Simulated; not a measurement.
**MgF2 (P4_2/mnm): V_F, q = −1**

How does the lattice of MgF2 (P4_2/mnm) respond to V_F at charge −1, and which states lie at the filling edge? The model is a cell of 72 host atoms with 1 F taken out.

Calculated with an electronic-structure code; plane-wave PAW DFT, PBEsol; relaxation and single points of a defect supercell at fixed charge in a uniform background.

## 1. Starting point

The cell holds 71 atoms: 24 Mg and 47 F. Cell: a = 9.418 Å, b = 9.418 Å, c = 9.329 Å, α = 90.0°, β = 90.0°, γ = 90.0°. It derives from MgF2 (space group P4_2/mnm). Nearest the centre at fractional (0.402, 0.598, 0.500): Mg25 at 2.02 Å, Mg67 at 2.03 Å, Mg61 at 2.03 Å, F47 at 2.62 Å, F70 at 2.87 Å, F15 at 2.87 Å, F9 at 2.87 Å, F64 at 2.87 Å. The cell carries charge −1.

As a file:

```xyz
71
Lattice="9.4179 0.0000 0.0000 0.0000 9.4179 0.0000 0.0000 0.0000 9.3288" Properties=species:S:1:pos:R:3 pbc="T T T"
Mg    2.3545    2.3545    1.5548
Mg    0.0000    0.0000    0.0000
F     3.2800    3.2800    0.0000
F     3.7835    0.9255    1.5548
F     1.4290    1.4290    0.0000
F     0.9255    3.7835    1.5548
Mg    2.3545    2.3545    4.6644
Mg    0.0000    0.0000    3.1096
F     3.2800    3.2800    3.1096
F     3.7835    0.9255    4.6644
F     1.4290    1.4290    3.1096
F     0.9255    3.7835    4.6644
Mg    2.3545    2.3545    7.7740
Mg    0.0000    0.0000    6.2192
F     3.2800    3.2800    6.2192
F     3.7835    0.9255    7.7740
F     1.4290    1.4290    6.2192
F     0.9255    3.7835    7.7740
Mg    2.3545    7.0634    1.5548
Mg    0.0000    4.7090    0.0000
F     3.2800    7.9889    0.0000
F     3.7835    5.6344    1.5548
F     1.4290    6.1380    0.0000
F     0.9255    8.4924    1.5548
Mg    2.3545    7.0634    4.6644
Mg    0.0000    4.7090    3.1096
F     3.2800    7.9889    3.1096
F     1.4290    6.1380    3.1096
F     0.9255    8.4924    4.6644
Mg    2.3545    7.0634    7.7740
Mg    0.0000    4.7090    6.2192
F     3.2800    7.9889    6.2192
F     3.7835    5.6344    7.7740
F     1.4290    6.1380    6.2192
F     0.9255    8.4924    7.7740
Mg    7.0634    2.3545    1.5548
Mg    4.7090    0.0000    0.0000
F     7.9889    3.2800    0.0000
F     8.4924    0.9255    1.5548
F     6.1380    1.4290    0.0000
F     5.6344    3.7835    1.5548
Mg    7.0634    2.3545    4.6644
Mg    4.7090    0.0000    3.1096
F     7.9889    3.2800    3.1096
F     8.4924    0.9255    4.6644
F     6.1380    1.4290    3.1096
F     5.6344    3.7835    4.6644
Mg    7.0634    2.3545    7.7740
Mg    4.7090    0.0000    6.2192
F     7.9889    3.2800    6.2192
F     8.4924    0.9255    7.7740
F     6.1380    1.4290    6.2192
F     5.6344    3.7835    7.7740
Mg    7.0634    7.0634    1.5548
Mg    4.7090    4.7090    0.0000
F     7.9889    7.9889    0.0000
F     8.4924    5.6344    1.5548
F     6.1380    6.1380    0.0000
F     5.6344    8.4924    1.5548
Mg    7.0634    7.0634    4.6644
Mg    4.7090    4.7090    3.1096
F     7.9889    7.9889    3.1096
F     8.4924    5.6344    4.6644
F     6.1380    6.1380    3.1096
F     5.6344    8.4924    4.6644
Mg    7.0634    7.0634    7.7740
Mg    4.7090    4.7090    6.2192
F     7.9889    7.9889    6.2192
F     8.4924    5.6344    7.7740
F     6.1380    6.1380    6.2192
F     5.6344    8.4924    7.7740
```

Known beforehand: the electronic dielectric constant, (2.03, 2.03, 2.06), and the static one, (5.73, 5.73, 4.84), from a response run on this crystal (DFPT, PBEsol) at that run's own cell.

The relaxed host is scaled by +1.5 % along all axes; the dielectric constants are those of the unstrained host.

The cell's shortest repeat is 9.3 Å.

## 2. Geometry, PBEsol

Each atom starts 0.05 Å or so off its site in a random direction: a symmetric start keeps its symmetry, and would miss off-centre moves and Jahn–Teller distortions. Forces are taken at one point at (¼, ¼, ¼). The cell holds 1 electron more than the neutral one, with a uniform background that keeps it neutral on the whole.

Contents of qm1.relax/input.yaml:

```yaml
crystal:
  lattice:
    - [4.70895914, 0.0, 0.0]
    - [0.0, 4.70895914, 0.0]
    - [0.0, 0.0, 3.1095958]
  atoms:
    - { symbol: Mg, position: [0.5, 0.5, 0.5] }
    - { symbol: Mg, position: [0.0, 0.0, 0.0] }
    - { symbol: F, position: [0.69653738, 0.69653738, 0.0] }
    - { symbol: F, position: [0.80346262, 0.19653738, 0.5] }
    - { symbol: F, position: [0.30346262, 0.30346262, 0.0] }
    - { symbol: F, position: [0.19653738, 0.80346262, 0.5] }
  supercell: [2, 2, 3]
  defects: [{ vacancy: 27 }]
total_charge: -1
basis:
  ecutwfc: 420
  xc_grid: 2
hamiltonian:
  xc: pbesol
  pseudopotentials: { kind: paw, paw: { folder: soft_1 }, xc_functional: pbe }
kpoints:
  mp_grid: { grid: [1, 1, 1], shift: [0.25, 0.25, 0.25] }
scf:
  occupations: { method: fixed }
  max_iter: 80
output:
  forces: true
  charged_corrections: { epsilon: [2.03, 2.03, 2.06], static_epsilon: [5.73, 5.73, 4.84] }
relax:
  f_tol: 0.02
  max_steps: 80
  random_displacement: { amplitude: 0.05, seed: 1838 }
checkpoint:
  write: "../qm1.relax.run"
  compress: false
  write_wavefunctions: true
  write_every: 100000
```

Run with:

```console
dft run input.yaml --threads 4 --pin off --max-ram 7536MiB --backend cpu --events-out ev --progress --plain --runs-dir out
```

Numbers of over 12 decimals in the logs are rounded to 6 here.

Log:

```text
[... repeated set-up lines and file paths are left out, and long positions are rounded to six places ...]
Engine: dft, aarch64-unknown-linux-gnu
Pseudopotentials: kind: paw
Pseudopotential: Mg, paw, valence charge 10, recommended cutoff 420 eV (normal), soft_1/Mg.paw
Pseudopotential: F, paw, valence charge 7, recommended cutoff 420 eV (normal), soft_1/F.paw
Functional definition: PBEsol
  exchange = pbesol_x
  correlation = pbesol_c
Crystal: 71 atoms, lattice volume = 827.437 Å³
Basis set: ecut = 420 eV, 16167 PW (Γ), exchange–correlation on 128×128×128 points (8 copies of the dense FFT grid, shifted against one another)
Bands: 356, of which v1, the nominal top of the filled ones, is band 285 counted from 1 (284 counted from 0)
Symmetry: 1 space group operations
k-points: 1
Non-local potential: Mg, projectors of the file, l = 0: 3, l = 1: 2, l = 2: 1
Non-local potential: F, projectors of the file, l = 0: 2, l = 1: 2, l = 2: 1
PAW form: soft (Blöchl's): semilocal exchange-correlation on the pseudo side does not see the compensation charge
PAW frozen core: Mg, regenerated for the run's functional, and the local potential with it (the file was generated under x = pbe(κ = 0.804, μ = 0.219515), c = pbe(β = 0.066725))
PAW frozen core: F, regenerated for the run's functional, and the local potential with it (the file was generated under x = pbe(κ = 0.804, μ = 0.219515), c = pbe(β = 0.066725))
PAW one-centre angular grid: Mg, 110 points (default); XC on 64 Gauss nodes
PAW one-centre angular grid: F, 110 points (default); XC on 64 Gauss nodes
Initial density: superposition of atomic densities (chi_scale 0.1, normalization cell, long waves kept (reshape's long-wave potential 0.34 eV rms))
Initial wavefunctions: pseudopotential atomic-orbital guess
Functional: x = pbesol(κ = 0.804, μ = 0.123457), c = pbesol(β = 0.046)
SCF iter   1: F=—  HF=-83645.400327 eV  |F-HF|=—  |Δ(HF+E_count)|=         —  Δρ=1.19e-1  dr2=8.32e1  ethr=3.10e-3  ⟨swp⟩=4.0  Hψ=1058  notcnv=0  defer=68
preconditioner: auto → Resta (q_TF=auto, 2.564 Å⁻¹)  ε∞=3.0  [insulator: Δε(μ)=2.873 eV  Ē_g=17.624 eV  n_scr=250 (ndim 8)  ℏωp=25.1 eV  f_vac=0.013  ε∞_Penn≈3.0]
SCF iter   2: F=—  HF=-83620.928286 eV  |F-HF|=—  |Δ(HF+E_count)|=    2.45e1  Δρ=4.65e-2  dr2=1.62e1  ethr=3.10e-3  ⟨swp⟩=3.0  Hψ=648  notcnv=0  defer=68
SCF iter   3: F=—  HF=-83617.926274 eV  |F-HF|=—  |Δ(HF+E_count)|=    3.00e0  Δρ=1.90e-2  dr2=3.38e0  ethr=2.84e-3  ⟨swp⟩=3.0  Hψ=645  notcnv=0  defer=67
SCF iter   4: F=—  HF=-83617.170388 eV  |F-HF|=—  |Δ(HF+E_count)|=   7.56e-1  Δρ=3.94e-3  dr2=2.00e-1  ethr=5.93e-4  ⟨swp⟩=3.0  Hψ=666  notcnv=0  defer=67
SCF iter   5: F=—  HF=-83617.165798 eV  |F-HF|=—  |Δ(HF+E_count)|=   4.59e-3  Δρ=1.46e-3  dr2=4.00e-2  ethr=3.51e-5  ⟨swp⟩=3.0  Hψ=403  notcnv=0  defer=69
SCF iter   6: F=—  HF=-83617.164158 eV  |F-HF|=—  |Δ(HF+E_count)|=   1.64e-3  Δρ=6.54e-4  dr2=2.95e-3  ethr=7.02e-6  ⟨swp⟩=2.0  Hψ=383  notcnv=0  defer=69
SCF iter   7: F=—  HF=-83617.169112 eV  |F-HF|=—  |Δ(HF+E_count)|=   4.95e-3  Δρ=4.01e-4  dr2=7.63e-4  ethr=5.18e-7  ⟨swp⟩=2.0  Hψ=480  notcnv=0  defer=69
SCF iter   8: F=—  HF=-83617.168973 eV  |F-HF|=—  |Δ(HF+E_count)|=   1.39e-4  Δρ=8.27e-5  dr2=4.39e-5  ethr=1.34e-7  ⟨swp⟩=2.0  Hψ=475  notcnv=0  defer=69
SCF iter   9: F=-83617.169023 eV  HF=-83617.169026 eV  |F-HF|=2.68e-6  |Δ(HF+E_count)|=   5.25e-5  Δρ=1.90e-5  dr2=6.35e-6  ethr=1.75e-9  ⟨swp⟩=4.0  Hψ=1059  notcnv=0
SCF 1 converged in 9 iterations: F = -83617.169023 eV  dr2 = 6.35e-6
  greatest PAW one-centre occupation: 1.000 electrons in one spin orbital (limit 2), on the Mg atom at site 29 (counted from 0), in its partial waves of l = 0
relax step   1: F+E_penalty+E_count = -83617.16902308 eV  Δ(F+E_penalty+E_count) = +0.000e0 eV  max|allowed force component| = 1.077e0 eV/Å  Δτ_max = 0.0000 Å  (9 SCF iters, dr2 threshold 1.00e-5 eV, accepted)
[... the SCF cycles and remarks between the steps are left out from here to the last step ...]
relax step   2: F+E_penalty+E_count = -83617.78469121 eV  Δ(F+E_penalty+E_count) = -6.157e-1 eV  max|allowed force component| = 6.731e-1 eV/Å  Δτ_max = 0.0708 Å  (5 SCF iters, dr2 threshold 7.25e-5 eV, accepted)
relax step   3: F+E_penalty+E_count = -83618.10352910 eV  Δ(F+E_penalty+E_count) = -3.188e-1 eV  max|allowed force component| = 8.433e-1 eV/Å  Δτ_max = 0.1704 Å  (6 SCF iters, dr2 threshold 2.83e-5 eV, accepted)
relax step   4: F+E_penalty+E_count = -83618.32650677 eV  Δ(F+E_penalty+E_count) = -2.230e-1 eV  max|allowed force component| = 1.588e-1 eV/Å  Δτ_max = 0.1349 Å  (5 SCF iters, dr2 threshold 1.00e-4 eV, accepted)
relax step   5: F+E_penalty+E_count = -83618.34087044 eV  Δ(F+E_penalty+E_count) = -1.436e-2 eV  max|allowed force component| = 1.378e-1 eV/Å  Δτ_max = 0.0376 Å  (6 SCF iters, dr2 threshold 1.58e-6 eV, accepted)
relax step   6: F+E_penalty+E_count = -83618.34214045 eV  Δ(F+E_penalty+E_count) = -1.270e-3 eV  max|allowed force component| = 5.040e-2 eV/Å  Δτ_max = 0.0374 Å  (6 SCF iters, dr2 threshold 1.19e-6 eV, accepted)
SCF iter   1: F=—  HF=-83618.344486 eV  |F-HF|=—  |Δ(HF+E_count)|=         —  Δρ=1.19e-3  dr2=5.86e-3  ethr=1.17e-5  ⟨swp⟩=5.0  Hψ=689  notcnv=0  defer=69
SCF iter   2: F=—  HF=-83618.343479 eV  |F-HF|=—  |Δ(HF+E_count)|=   1.01e-3  Δρ=6.13e-4  dr2=1.54e-3  ethr=1.03e-6  ⟨swp⟩=2.0  Hψ=591  notcnv=0  defer=69
SCF iter   3: F=—  HF=-83618.343257 eV  |F-HF|=—  |Δ(HF+E_count)|=   2.22e-4  Δρ=7.31e-5  dr2=2.49e-5  ethr=2.70e-7  ⟨swp⟩=2.0  Hψ=558  notcnv=0  defer=69
SCF iter   4: F=—  HF=-83618.345053 eV  |F-HF|=—  |Δ(HF+E_count)|=   1.80e-3  Δρ=4.39e-5  dr2=8.60e-6  ethr=4.37e-9  ⟨swp⟩=2.0  Hψ=500  notcnv=0  defer=64
SCF iter   5: F=—  HF=-83618.345052 eV  |F-HF|=—  |Δ(HF+E_count)|=   1.14e-6  Δρ=1.46e-5  dr2=1.06e-6  ethr=1.51e-9  ⟨swp⟩=2.0  Hψ=436  notcnv=0  defer=64
SCF iter   6: F=-83618.345052 eV  HF=-83618.345052 eV  |F-HF|=4.09e-8  |Δ(HF+E_count)|=   6.86e-8  Δρ=4.06e-6  dr2=8.70e-8  ethr=1.75e-11  ⟨swp⟩=3.0  Hψ=1276  notcnv=0
SCF 7 converged in 6 iterations: F = -83618.345052 eV  dr2 = 8.70e-8
relax step   7: F+E_penalty+E_count = -83618.34505173 eV  Δ(F+E_penalty+E_count) = -2.911e-3 eV  max|allowed force component| = 1.438e-2 eV/Å  Δτ_max = 0.0140 Å  (6 SCF iters, accepted)
NSCF: frozen V_eff on 1 k-points
the band table was solved once a step of the walk had ended and its energy, with any forces and stress, was formed, with the checks that follow a solve (1464 applications of the Hamiltonian). They found nothing against the state; [...]
SCF converged after 6 iterations
Free energy (F): -83618.345052 eV
Harris-Foulkes:  -83618.345052 eV  (|F-HF|=4.09e-8)
Internal energy: -83618.345052 eV  (E = F + TS)
E sigma→0 (E₀):  -83618.345052 eV
Fermi energy:    7.084752 eV
--- Per-component energies (eV) ---
  E_band       = -10150.733002
  E_kinetic    = 11030.748010
  E_local      = -67215.387528  (includes V_loc(G=0)·N_el)
  E_nonlocal   = 8799.646827
  E_hartree    = 23571.627155
  E_xc         = -4229.449623
  E_vxc        = -5462.565894  (∫ρ·V_xc dr)
  E_paw        = -16278.174904  (= ΣΔE_a)
  E_vpaw       = -4446.459239  (= ΣTr[D̂ρ^β])
  E_aug_tail   = 0.034123  (compensation charges beyond the density's cutoff)
  E_ewald      = -39300.796612
  E_core_change = 3.407501  (= ΣΔE_core)
  E_smearing   = -0.000000  (= −TS)
  E_closure    = 0.000000  (closes the sum)
  E_deformation_potential = -12.162759  (in the stress; not in F)
  Σ components = -83618.345052   (vs F -83618.345052, Δ=0.00e0)
--- Forces (eV/Å), atoms counted from 1 ---
  atom   1  Mg    -0.00555839    -0.00335236     0.00030180
  atom   2  Mg     0.00247427    -0.00293141     0.00032827
  [... 12 atoms left out ...]
  atom  15  F      0.00515816     0.00413864    -0.00245566
  [... 9 atoms left out ...]
  atom  25  Mg     0.01300939    -0.01438071    -0.00089903
  [... 1 atom left out ...]
  atom  27  F     -0.00224117     0.00195501    -0.00035066
  atom  28  F     -0.00162824     0.00185009    -0.00142540
  [... 3 atoms left out ...]
  atom  32  F     -0.00176377     0.00171912     0.00166264
  [... 1 atom left out ...]
  atom  34  F     -0.00102689     0.00130633     0.00161123
  [... 12 atoms left out ...]
  atom  47  F     -0.00395108     0.00366234     0.00033859
  [... 13 atoms left out ...]
  atom  61  Mg     0.00764664    -0.00709334    -0.00873384
  [... 2 atoms left out ...]
  atom  64  F     -0.00389062    -0.00309001     0.00249579
  [... 2 atoms left out ...]
  atom  67  Mg     0.00577291    -0.00558313     0.00801418
  [... 4 atoms left out ...]
  max |Σ_I F_I| component: 2.21e-5 eV/Å
--- Charged-cell corrections in eV (Makov–Payne, q = -1.000 e, ε = [5.730, 5.730, 4.840]) ---
  F (periodic)     = -83618.345052  (uncorrected; the corrections below are reported, never added to it)
  E_corr1          = +0.400958  (monopole, q²α_M/2ε̄L, of the cell on which ε is isotropic)
  F Makov-Payne    = -83617.944093  (F + E_corr1; no measured alignment; for a localised charge, not one spread in a band: unchecked)
  no potential alignment in this run, which stands beside a crystal: run the host's input off dft write-host-input, and read the two finished runs by dft place-levels (neither reads a slab, a wire or a sheet, whose cell leaves a vacuum)
--- Band table (eV) ---
  k-point 0: bands = ["-69.0585", "-69.0581", "-69.0547", "-69.0536", [... 348 left out ...] "16.8241", "16.8467", "16.9172", "16.9365"]
--- Relaxed structure (7 steps of the walk, 7 accepted, 0 SCFs on fresh bases) ---
  F+E_penalty+E_count = -83618.34505173 eV   max|allowed force component| = 1.438e-2 eV/Å
  atoms:
    - { symbol: Mg, position: [0.249613, 0.248991, 0.166926] }
    - { symbol: Mg, position: [-0.002050, 0.001758, 0.000549] }
    [... 12 atoms left out ...]
    - { symbol: F, position: [0.347050, 0.342879, 0.671121] }
    [... 9 atoms left out ...]
    - { symbol: Mg, position: [0.268136, 0.731594, 0.500572] }
    [... 1 atom left out ...]
    - { symbol: F, position: [0.345861, 0.853227, 0.328742] }
    - { symbol: F, position: [0.146428, 0.653928, 0.328765] }
    [... 3 atoms left out ...]
    - { symbol: F, position: [0.345792, 0.853275, 0.672356] }
    [... 1 atom left out ...]
    - { symbol: F, position: [0.146455, 0.653890, 0.672361] }
    [... 12 atoms left out ...]
    - { symbol: F, position: [0.600852, 0.398857, 0.500553] }
    [... 13 atoms left out ...]
    - { symbol: Mg, position: [0.490154, 0.509517, 0.342291] }
    [... 2 atoms left out ...]
    - { symbol: F, position: [0.656843, 0.652589, 0.329995] }
    [... 2 atoms left out ...]
    - { symbol: Mg, position: [0.490238, 0.509479, 0.658873] }
    [... 4 atoms left out ...]
```

Wall time 89 s (4 threads of Arm Neoverse V1, shared host); peak memory 1.8 GiB; 5.5 min of CPU time.

The steps of the relaxation:

| step | energy less that of the first step (eV) | largest force component (eV/Å) |
| --- | --- | --- |
| 1 | 0.0000 | 1.0770 |
| 2 | -0.6157 | 0.6731 |
| 3 | -0.9345 | 0.8434 |
| 4 | -1.1575 | 0.1588 |
| 5 | -1.1718 | 0.1379 |
| 6 | -1.1731 | 0.0504 |
| 7 | -1.1760 | 0.0144 |

The atoms that moved most (Å, from the sites as typed, ahead of the random displacement, the mean shift of all atoms taken out):

| atom | dx | dy | dz | length |
| --- | --- | --- | --- | --- |
| Mg25 | 0.174 | -0.174 | 0.000 | 0.246 |
| Mg61 | -0.090 | 0.089 | 0.078 | 0.149 |
| Mg67 | -0.089 | 0.089 | -0.078 | 0.148 |
| F28 | -0.047 | 0.021 | -0.048 | 0.070 |
| F32 | -0.020 | 0.047 | 0.048 | 0.070 |
| F34 | -0.047 | 0.020 | 0.048 | 0.070 |
| F27 | -0.020 | 0.047 | -0.048 | 0.070 |
| F9 | -0.008 | -0.051 | -0.037 | 0.064 |

The largest force component ends at 0.0144 eV/Å, within the tolerance of 0.02 eV/Å. The energy fell by 1.18 eV, counted from the randomly displaced start.

Neighbours of the ideal centre at the end:

| atom | distance (Å) |
| --- | --- |
| Mg25 | 1.778 |
| Mg61 | 1.886 |
| Mg67 | 1.895 |
| F47 | 2.654 |
| F64 | 2.924 |
| F9 | 2.927 |
| F70 | 2.930 |
| F27 | 2.932 |
| F15 | 2.932 |
| F28 | 2.934 |
| F32 | 2.938 |
| F34 | 2.939 |

[end of part 1 of 2]

[Logs are printed without paths, hosts, clocks, repeated set-up lines and the standing remarks that a program may print on its own settings, such as how far it seeks lower states.]

[Hosts, paths, dates, database ids (printed as entryN), source tags and the programs' standing remarks are cut or masked in the printed files.]

[A defect's name tells the site on which it was built; relaxed atoms can leave that site.]

[For some hosts the program warned that the k-mesh of the response run may be too coarse for force constants and the static dielectric constant; such warnings are not shown here.]
